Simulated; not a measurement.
**From J_ij to an ordering temperature, by hand: MnO2**

Given the computed couplings of MnO2, work out by hand what they imply, and check the program's own numbers.

Calculated with an electronic-structure code; LDA with U = 4 eV on Mn d; plane-wave spin-polarised DFT, collinear, default PAW files, exchange couplings from one run's states.

### 1. Set-up

Symmetry: P-3m1, No. 164, trigonal system. The conventional cell has a = 2.857 Å, b = 2.857 Å, c = 4.601 Å, α = 90.00°, β = 90.00°, γ = 120.00°. Nearest to Mn lie 6 O at 1.90 Å. Nearest to O lie 3 Mn at 1.90 Å. Farther neighbours and most contacts between anions are not listed.

### 2. What the run gave

File input.yaml:

```yaml
crystal:
  lattice:
    - [2.8565781804, 0.0, 0.0]
    - [-1.4282890902, 2.4738692722, 0.0]
    - [0.0, 0.0, 4.6013740589]
  atoms:
    - { symbol: Mn, position: [0.0, 0.0, 0.5], spin: 2.7 }
    - { symbol: O, position: [0.66666667, 0.33333333, 0.29370743] }
    - { symbol: O, position: [0.33333333, 0.66666667, 0.70629257] }
magnetization:
  spin_polarized: true
kpoints:
  mp_grid: { grid: [12, 12, 8] }
  band_path:
    path:
      - [0.0, 0.0, 0.0]
      - [0.5, 0.0, 0.0]
      - [0.3333333333, 0.3333333333, 0.0]
      - [0.0, 0.0, 0.0]
      - [0.0, 0.0, 0.5]
      - [0.5, 0.0, 0.5]
      - [0.3333333333, 0.3333333333, 0.5]
    npoints: 11
hamiltonian:
  xc: lda
  hubbard:
    sites: [{ species: Mn, l: d, u_eff: 4.0, starting_ns: occupation_matrices }]
scf:
  occupations: { method: fermi_dirac, width: 0.02 }
  lower_state_search: "off"
output:
  write_bands: true
  eigenstates:
    nscf_kmesh: { grid: [14, 14, 8] }
    top_band: c28
    exchange_couplings: { magnetic: [{ species: Mn }] }
checkpoint:
  read: ground.run
```

Command:

```console
$ dft run input.yaml --threads 2 --pin off --max-ram 5120MiB --backend cpu --events-out ev --progress --plain --runs-dir out
```

Numbers of over 12 decimals in the logs are rounded to 6 here.

The log of the run:

```text
[...]
k-point 1 ↑: bands = [... 10 lower, 3.3454, 6.0790, 6.3273, 6.3273, 6.6915, 10.2080, 10.2080, 14.7543, ... 1 higher]
  k-point 2 ↑: bands = [... 10 lower, 3.3431, 5.7165, 6.3112, 6.3112, 6.7500, 10.2272, 10.2272, 15.2946, ... 1 higher]
  k-point 130 ↓: bands = [... 10 lower, 5.0476, 5.0476, 10.0239, 10.5259, 10.5259, 11.7929, 11.7929, 20.0173, ... 1 higher]
Occupation matrices written to <dir>
[key lines of the parts left out:]
SCF converged after 14 iterations
Magnetization: 3.0000 μB (15.0000 up, 12.0000 down)
Free energy (F): -4948.802252 eV
Fermi energy:    7.911291 eV
```

It took 7.7 min on 2 threads of Arm Neoverse V2, shared host; peak memory 1.3 GiB; 15 min of CPU time.

This run about the ferromagnetic state, at constrained moments, gave the couplings below. The convention is E = −Σ J_ij e_i·e_j over ordered pairs of unit vectors, so every pair counts twice and J > 0 favours parallel moments. The Mn atoms that carry the moments see the same couplings, so one of them stands for all; s is +1 for neighbours whose moment is parallel in this state and −1 for opposed ones.

```csv
distance (Å),neighbours z,s,J (meV)
2.86,6,+1,7.36
4.60,2,+1,0.0166
4.95,6,+1,0.129
5.42,12,+1,0.0363
5.71,6,+1,-0.744
```

Shells beyond 5.71 Å are left out: from this cut on the running sum stays, over the next shells, within 2.5 % of the sum out to 11.4 Å, so closeness to the program's value is partly built in; the exercise shows the formula.

### 3. The molecular field

Replace the neighbours of one spin by their thermal mean, ⟨e_j⟩ = s_j m ẑ. Since each pair enters the energy twice, the spin feels E = −h e_z with h = 2 J₀ m and J₀ = Σ z s J. A classical unit vector in this field has m = L(h/k_BT), and the Langevin function starts as L(x) ≈ x/3. A solution with m ≠ 0 first appears where 2 J₀/(3 k_BT) = 1.

| distance (Å) | z × s × J | term (meV) | running J₀ (meV) | 2 J₀/3k_B (K) |
| --- | --- | --- | --- | --- |
| 2.86 | 6 × (+1) × (7.36) | 44.2 | 44.2 | 342 |
| 4.60 | 2 × (+1) × (0.0166) | 0.0332 | 44.2 | 342 |
| 4.95 | 6 × (+1) × (0.129) | 0.774 | 45.0 | 348 |
| 5.42 | 12 × (+1) × (0.0363) | 0.436 | 45.4 | 351 |
| 5.71 | 6 × (+1) × (-0.744) | -4.46 | 40.9 | 317 |

With k_B = 0.08617 meV/K: T = 2 × 40.94 / (3 × 0.08617) = 317 K. The program, summing all shells, gives 318 K.

### 4. A magnon energy

A small precession e_i ∝ exp(iq·R_i) about the ferromagnet obeys ħω(q) = (2g/μ)[J(0) − J(q)], without damping, with g = 2, μ = 3.000 the moment in Bohr magnetons that a rotation carries, and J(q) = Σ J cos(q·R). At the point M, q = (0.500, 0.000, 0.000) in fractions of the reciprocal vectors:

| distance (Å) | z | Σ cos(q·R) | (z − Σ cos) × J (meV) |
| --- | --- | --- | --- |
| 2.86 | 6 | -2.00 | 58.9 |
| 4.60 | 2 | 2.00 | 0 |
| 4.95 | 6 | -2.00 | 1.03 |
| 5.42 | 12 | -4.00 | 0.581 |
| 5.71 | 6 | 6.00 | 0 |

The sum is 60.5 meV, so ħω = 4 × 60.49 / 3.000 = 80.7 meV. The program's branch has 80.9 meV there.

### 5. Long waves

For small q, 1 − cos(q·R) ≈ (q·R)²/2, and the mean over directions gives q²R²/6. So ħω = D q² with D = (4/μ) Σ z J R²/6 = 54.9 meV Å² from the listed shells; the program's fit gives 56.1 meV Å². The two agree.

### 6. A check against total energies

The energy of a collinear order is −Σ z s J a spin, with the signs s of that order. Summed by program over every pair out to 11.4 Å, against the free energies of self-consistent runs at a smearing of 0.02 eV (meV a magnetic atom, above «ferro +»; q in fractions of the reciprocal vectors of the smallest cell):

| typed order | from the couplings | self-consistent | largest moment (μB) |
| --- | --- | --- | --- |
| antiferro q=(0,0,1/2) +− | 1.12 | 1.10 | 2.75 |
| antiferro q=(0,1/2,1/2) +− | 60.4 | 62.4 | 2.65 |
| antiferro q=(0,1/2,0) +− | 60.7 | 62.6 | 2.65 |

### 7. Outcome

| Property | Result |
| --- | --- |
| J₀ from the table | 40.9 meV |
| mean-field temperature by hand | 317 K |
| mean-field temperature of the program | 318 K |
| magnon at M, by hand and by the program | 80.7 and 80.9 meV |
| spin-wave stiffness, by hand and by the program | 54.9 and 56.1 meV Å² |

The table gives J₀ = 40.9 meV and a mean-field temperature of 317 K, 0.30 % from the program's value. Summed by distance, the neighbours at 2.86 Å support the order most, with 44.2 meV. The negative terms, 1 of 5, work against the order and lower J₀ by 4.46 meV together. The couplings miss the energies of the other orders by up to 3 %; leaving out the last 1 Å of pairs moves the sums by up to 0.0102 meV. Fluctuations lower the estimate: 132 K by Tyablikov, against 318 K in mean field.

**Limits.** In sibling runs with other settings (the Hubbard U; 0 of 3 at rigid moments) this order has 209 K in mean field; it is not, or not firmly, in 2 (U = 0 and U = 1.6 eV on Mn d). This exercise is set only for crystals whose listed pairs give the program's mean-field value within 4 %, so that agreement is no test of the method. Temperatures are for classical spins of fixed length. The cell is a computed entry of a database, at its computed volume; whether it is the phase that this substance takes at low temperature was not checked, so the results belong to this structure alone. Left out of this account: 2 Monte Carlo runs that failed a check (kept pairs that miss the full mean field or do not join the spins in all directions, a cold end out of equilibrium, or a doubtful anisotropy). The program's own search for lower states was off in the run that this rests on.

[Logs and program files are shortened in this print: banners, set-up blocks, solver, clock and traceback lines can be left out without a mark of their own.]

[Logs are printed without paths, hosts, clocks, repeated set-up lines and the standing remarks that a program may print on its own settings, such as how far it seeks lower states.]

[Hosts, paths, dates, database ids (printed as entryN), source tags and the programs' standing remarks are cut or masked in the printed files.]

[Where a cell is said to come from a database of computed structures, the database is the Materials Project.]
